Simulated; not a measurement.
# A breaking trace: 2-atom Au bridge, between Au (111) faces with pyramids, part 2 of 9

Aim: conductance and force as the electrodes are drawn apart.

The experiment to be reproduced. Chains of single gold atoms pulled in an STM with a force sensor at low temperature conduct close to 1 G0 and break at 1.5 ± 0.3 nN (Rubio-Bollinger et al., Phys. Rev. Lett. (2001), arXiv:cond-mat/0105277).

DFT PBE, plane waves, PAW; relaxation of a junction, electrodes held but for their tips (the session's first sound run).

So far. Step 2 (Relaxing the junction, displacement 0 Å): The largest force component on a free atom ends at 0.008 eV/Å, under the limit of 0.05. The apex atoms end 8.18 Å apart, and their nearest bridge atoms lie at 2.71 Å (Au–Au) and 2.71 Å (Au–Au).

### 3. The open system, displacement 0 Å

This step: DFT PBE, plane waves, PAW; transmission of a junction between electrodes.

The cell is now read as a scatterer between two semi-infinite leads, named by two sites one period apart. The scattering states in its self-consistent potential are matched to the leads' states at each energy. A mesh across the current samples the surface zone of the faces.

Contents of input.yaml:

```yaml
crystal:
  lattice:
    - [8.8246926292, 0.0, 0.0]
    - [4.4123463146, 7.6424079975, 0.0]
    - [0.0, 0.0, 29.221968648]
  atoms:
    - { symbol: Au, position: [0.722222222, 0.722222222, 2.0e-10] }
    - { symbol: Au, position: [0.722222222, 0.055555556, 2.0e-10] }
    - { symbol: Au, position: [0.722222222, 0.388888889, 2.0e-10] }
    - { symbol: Au, position: [0.055555556, 0.722222222, 2.0e-10] }
    - { symbol: Au, position: [0.055555556, 0.055555556, 2.0e-10] }
    - { symbol: Au, position: [0.055555556, 0.388888889, 2.0e-10] }
    - { symbol: Au, position: [0.388888889, 0.722222222, 2.0e-10] }
    - { symbol: Au, position: [0.388888889, 0.055555556, 2.0e-10] }
    - { symbol: Au, position: [0.388888889, 0.388888889, 2.0e-10] }
    - { symbol: Au, position: [0.833333333, 0.833333333, 0.0821908052] }
    - { symbol: Au, position: [0.833333333, 0.166666667, 0.0821908052] }
    - { symbol: Au, position: [0.833333333, 0.5, 0.0821908052] }
    - { symbol: Au, position: [0.166666667, 0.833333333, 0.0821908052] }
    - { symbol: Au, position: [0.166666667, 0.166666667, 0.0821908052] }
    - { symbol: Au, position: [0.166666667, 0.5, 0.0821908052] }
    - { symbol: Au, position: [0.5, 0.833333333, 0.0821908052] }
    - { symbol: Au, position: [0.5, 0.166666667, 0.0821908052] }
    - { symbol: Au, position: [0.5, 0.5, 0.0821908052] }
    - { symbol: Au, position: [0.944444444, 0.944444444, 0.1643816097] }
    - { symbol: Au, position: [0.944444444, 0.277777778, 0.1643816097] }
    - { symbol: Au, position: [0.944444444, 0.611111111, 0.1643816097] }
    - { symbol: Au, position: [0.277777778, 0.944444444, 0.1643816097] }
    - { symbol: Au, position: [0.277777778, 0.277777778, 0.1643816097] }
    - { symbol: Au, position: [0.277777778, 0.611111111, 0.1643816097] }
    - { symbol: Au, position: [0.611111111, 0.944444444, 0.1643816097] }
    - { symbol: Au, position: [0.611111111, 0.277777778, 0.1643816097] }
    - { symbol: Au, position: [0.611111111, 0.611111111, 0.1643816097] }
    - { symbol: Au, position: [0.3906310326, 0.3905943683, 0.2418424173] }
    - { symbol: Au, position: [0.7186114646, 0.3906850188, 0.2418910534] }
    - { symbol: Au, position: [0.3906400574, 0.7187325135, 0.2418633215] }
    - { symbol: Au, position: [0.5003058654, 0.5000915495, 0.3189786626] }
    - { symbol: Au, position: [0.5107756561, 0.4992690796, 0.411761137] }
    - { symbol: Au, position: [0.4892243439, 0.5007309204, 0.5060480583] }
    - { symbol: Au, position: [0.4996941346, 0.4999084505, 0.5988305328] }
    - { symbol: Au, position: [0.6093689674, 0.6094056317, 0.675966778] }
    - { symbol: Au, position: [0.2813885354, 0.6093149812, 0.6759181419] }
    - { symbol: Au, position: [0.6093599426, 0.2812674865, 0.6759458739] }
    - { symbol: Au, position: [0.388888889, 0.388888889, 0.7534275857] }
    - { symbol: Au, position: [0.388888889, 0.722222222, 0.7534275857] }
    - { symbol: Au, position: [0.388888889, 0.055555556, 0.7534275857] }
    - { symbol: Au, position: [0.722222222, 0.388888889, 0.7534275857] }
    - { symbol: Au, position: [0.722222222, 0.722222222, 0.7534275857] }
    - { symbol: Au, position: [0.722222222, 0.055555556, 0.7534275857] }
    - { symbol: Au, position: [0.055555556, 0.388888889, 0.7534275857] }
    - { symbol: Au, position: [0.055555556, 0.722222222, 0.7534275857] }
    - { symbol: Au, position: [0.055555556, 0.055555556, 0.7534275857] }
    - { symbol: Au, position: [0.5, 0.5, 0.8356183902] }
    - { symbol: Au, position: [0.5, 0.833333333, 0.8356183902] }
    - { symbol: Au, position: [0.5, 0.166666667, 0.8356183902] }
    - { symbol: Au, position: [0.833333333, 0.5, 0.8356183902] }
    - { symbol: Au, position: [0.833333333, 0.833333333, 0.8356183902] }
    - { symbol: Au, position: [0.833333333, 0.166666667, 0.8356183902] }
    - { symbol: Au, position: [0.166666667, 0.5, 0.8356183902] }
    - { symbol: Au, position: [0.166666667, 0.833333333, 0.8356183902] }
    - { symbol: Au, position: [0.166666667, 0.166666667, 0.8356183902] }
    - { symbol: Au, position: [0.611111111, 0.611111111, 0.9178091952] }
    - { symbol: Au, position: [0.611111111, 0.944444444, 0.9178091952] }
    - { symbol: Au, position: [0.611111111, 0.277777778, 0.9178091952] }
    - { symbol: Au, position: [0.944444444, 0.611111111, 0.9178091952] }
    - { symbol: Au, position: [0.944444444, 0.944444444, 0.9178091952] }
    - { symbol: Au, position: [0.944444444, 0.277777778, 0.9178091952] }
    - { symbol: Au, position: [0.277777778, 0.611111111, 0.9178091952] }
    - { symbol: Au, position: [0.277777778, 0.944444444, 0.9178091952] }
    - { symbol: Au, position: [0.277777778, 0.277777778, 0.9178091952] }
kpoints:
  mp_grid: { grid: [4, 4, 1] }
scf:
  occupations: { method: fermi_dirac, width: 0.1 }
hamiltonian:
  xc: pbe
output:
  transmission:
    leads: [[55, 0]]
    e_range: [-0.42, 0.42]
    de: 0.035
    kmesh: [4, 4]
  write_potential: true
  write_density: true
  volumetric_format: npy
```

On the command line:

```bash
dft run input.yaml --threads 16 --pin off --max-ram 61440MiB --backend cuda --events-out ev --progress --plain --runs-dir out --max-vram 78GiB
```

Numbers of over 12 decimals in the logs are rounded to 6 here.

What it wrote:

```text
[...]
Crystal: 64 atoms, lattice volume = 1970.785 Å³
Basis set: ecut = 420 eV, 38479 PW (Γ)
Bands: 730, of which v1, the nominal top of the filled ones, is band 608 counted from 1 (607 counted from 0)
Symmetry: 2 space group operations
[...]
k-points: 10 of 16
[...]
SCF iter   1: F=—  HF=-841545.622147 eV  |F-HF|=—  |Δ(HF+E_count)|=         —  Δρ=4.64e-3  dr2=1.77e1  ethr=1.77e-3  ⟨swp⟩=6.0  Hψ=27685  notcnv=0  defer=592
[...]
SCF iter   9: F=-841545.016989 eV  HF=-841545.016989 eV  |F-HF|=6.75e-9  |Δ(HF+E_count)|=   3.40e-8  Δρ=1.06e-6  dr2=2.86e-8  ethr=8.22e-12  ⟨swp⟩=15.5  Hψ=33397  notcnv=0
SCF 1 converged in 9 iterations: F = -841545.016989 eV  dr2 = 2.86e-8
[...]
transmission: 55 of 440 steps passed
transmission: 91 of 440 steps passed
[...]
transmission: 440 of 440 steps passed
[...]
SCF converged after 9 iterations
[...]
--- Transmission ---
  basis      : 595 plane waves across, 44 finite elements along
  points     : 10, standing for a mesh of 4 x 4
  on the GPU : 10 of these points
  filling    : by the input's occupations and mesh, since the crystals that have channels conduct as metals do. If one of these is a semiconductor, that mesh has misplaced its level
  energies   : 25 from -0.420000 to 0.420000 eV about the Fermi level, 0.035000 eV apart; the leads are filled to 0.000000 eV, and channels, transmission and decay are at 0.000000 eV
  crystal 0  : Au9, at the sites [55, 0], period 2.4018 Å, over 14.41 Å; its Hamiltonian steps by up to 40.8 meV: too much for a lead, lay more layers or, if its atoms are ordered, name the step of that order
    offset         : up to 0.0000 Å between an atom of the period and one for which it stands
    filled         : 7.9 meV over the level at which it is neutral
    channels       : 7.562500e0 a spin
    conductance    : 8.8154e14 S/m² at 300 K; may be off by some 0.0 % by where its bands' edges are placed, 11.6 % from the k-mesh, 0.0 % from the distance to neutral
  junction   : crystal 0 to crystal 0, -0.50 to 26.32 Å
    transmission   : 9.269089e-1 a spin
    conductance    : 1.0585e14 S/m² at 300 K (9.1625e13 on every other point, 1.0543e14 on every other energy)
    error estimate : 0.4 % from the energy spacing and 1.4 % from band edges of the leads and from resonances (wavevectors taken as independent; lower de), 26.6 % from the k-mesh, 6.3 % from the steps of its leads' Hamiltonians or their offsets (lay more layers), 0.1 % from the distance to neutral
    resistance     : 8.3135e-3 Ω µm² beyond half of each lead's own
```

It took 2.3 min on 1 × NVIDIA GB200 with 16 threads of Arm Neoverse V2, shared host; peak memory 9.3 GiB; 16 min of CPU time.

This step gave:

* energy at zero smearing: -841544.6281 eV
* transmission at the energy nearest the Fermi level, one spin: 0.9269
* step of the lead's Hamiltonian: 40.8 meV
* conductance of the junction: 0.9214 G₀
* conductance of the bulk lead, a 3×3 cell, mean over the mesh: 7.673 G₀
* channels of the bulk lead, one spin, mean over the mesh: 7.562

Table of transmission, one spin by energy, zero at the Fermi level:

energy (eV), transmission, one spin and a bar from the least value:
```
   -0.420      0.887 ####################
   -0.385      0.925 ########################
   -0.350      0.965 ############################
   -0.315      0.982 ##############################
   -0.280      0.976 #############################
   -0.245      0.967 ############################
   -0.210      0.959 ############################
   -0.175      0.952 ###########################
   -0.140      0.947 ##########################
   -0.105      0.938 ##########################
   -0.070      0.930 #########################
   -0.035      0.925 ########################
    0.000      0.927 ########################
    0.035      0.917 #######################
    0.070      0.916 #######################
    0.105      0.914 #######################
    0.140      0.912 #######################
    0.175      0.916 #######################
    0.210      0.848 ################
    0.245      0.714 ###
    0.280      0.688 
    0.315      0.687 
    0.350      0.699 #
    0.385      0.716 ###
    0.420      0.739 #####
```

The open channels of the lead, one spin by energy, zero at the Fermi level:

```
energy (eV)  open channels of the lead, one spin
     -0.420                                 6.56
     -0.385                                 6.56
     -0.350                                 6.56
     -0.315                                 7.31
     -0.280                                 7.69
     -0.245                                 7.69
     -0.210                                 7.69
     -0.175                                 7.69
     -0.140                                 7.69
     -0.105                                 7.69
     -0.070                                 7.69
     -0.035                                 7.69
      0.000                                 7.56
      0.035                                 7.69
      0.070                                 7.44
      0.105                                 7.69
      0.140                                 7.69
      0.175                                 7.69
      0.210                                 7.31
      0.245                                 7.31
      0.280                                 7.31
      0.315                                 7.31
      0.350                                 7.31
      0.385                                 7.31
      0.420                                 7.31
```

The planar mean of the electrostatic potential energy, less the Fermi level oscillates, so the rows of the table below give means over windows of 1 Å about each position, cut where the curve ends. Its maxima inside the range that stand out by 2 % of the span (Å: eV): 1.2: 0.889, 3.7: 0.909, 6.1: 2.22, 8.3: 4.21, 10.8: 5.46, 13.3: 5.69, 16.1: 5.46, 18.4: 4.22, 20.7: 2.23, 23.2: 0.941, 25.7: 0.724, 27.9: 0.639. Its minima: 2.5: -16.1, 4.7: -15.7, 7.0: -1.80, 9.2: 3.10, 12.0: 3.67, 14.9: 3.69, 17.5: 3.10, 19.9: -1.73, 22.1: -16.1, 24.4: -16.2, 26.9: -16.1.

Table of planar mean of the electrostatic potential energy, less the Fermi level by z; means over each step:

```
z (Å)  planar mean of the electrostatic potential energy, less the Fermi level (eV)
    0                                                                         -13.8
    1                                                                         -2.68
    2                                                                         -10.8
    3                                                                         -7.88
    4                                                                         -4.73
    5                                                                         -12.8
    6                                                                        0.0971
    7                                                                         -1.09
    8                                                                          2.68
    9                                                                          3.44
   10                                                                          4.31
   11                                                                          5.13
   12                                                                          3.90
   13                                                                          5.23
   14                                                                          4.94
   15                                                                          3.98
   16                                                                          5.26
   17                                                                          3.94
   18                                                                          3.60
   19                                                                          1.80
   20                                                                        -0.805
   21                                                                         -1.27
   22                                                                         -13.9
   23                                                                         -2.59
   24                                                                         -10.6
   25                                                                         -8.16
   26                                                                         -4.66
   27                                                                         -13.2
   28                                                                         -1.79
   29                                                                         -10.9
```

By hand: the program gives 1.0585 × 10^14 S/m² over the cell's cross-section of 67.44 Å² = 6.744 × 10^-19 m², so one cell conducts 7.139 × 10^-5 S. Divided by G0 = 2e²/h = 7.748 × 10^-5 S this is 0.921 G0, a resistance of 14.0 kΩ.

The conductance is 0.921 G₀. The lead's Hamiltonian steps by 40.8 meV, which the program calls too much for a lead. The largest term of the program's error estimate is 27 %, from the k-mesh.

[end of part 2 of 9]

[Logs are printed without paths, hosts, clocks, repeated set-up lines and the standing remarks that a program may print on its own settings, such as how far it seeks lower states.]

[Hosts, paths, dates, database ids (printed as entryN), source tags and the programs' standing remarks are cut or masked in the printed files.]
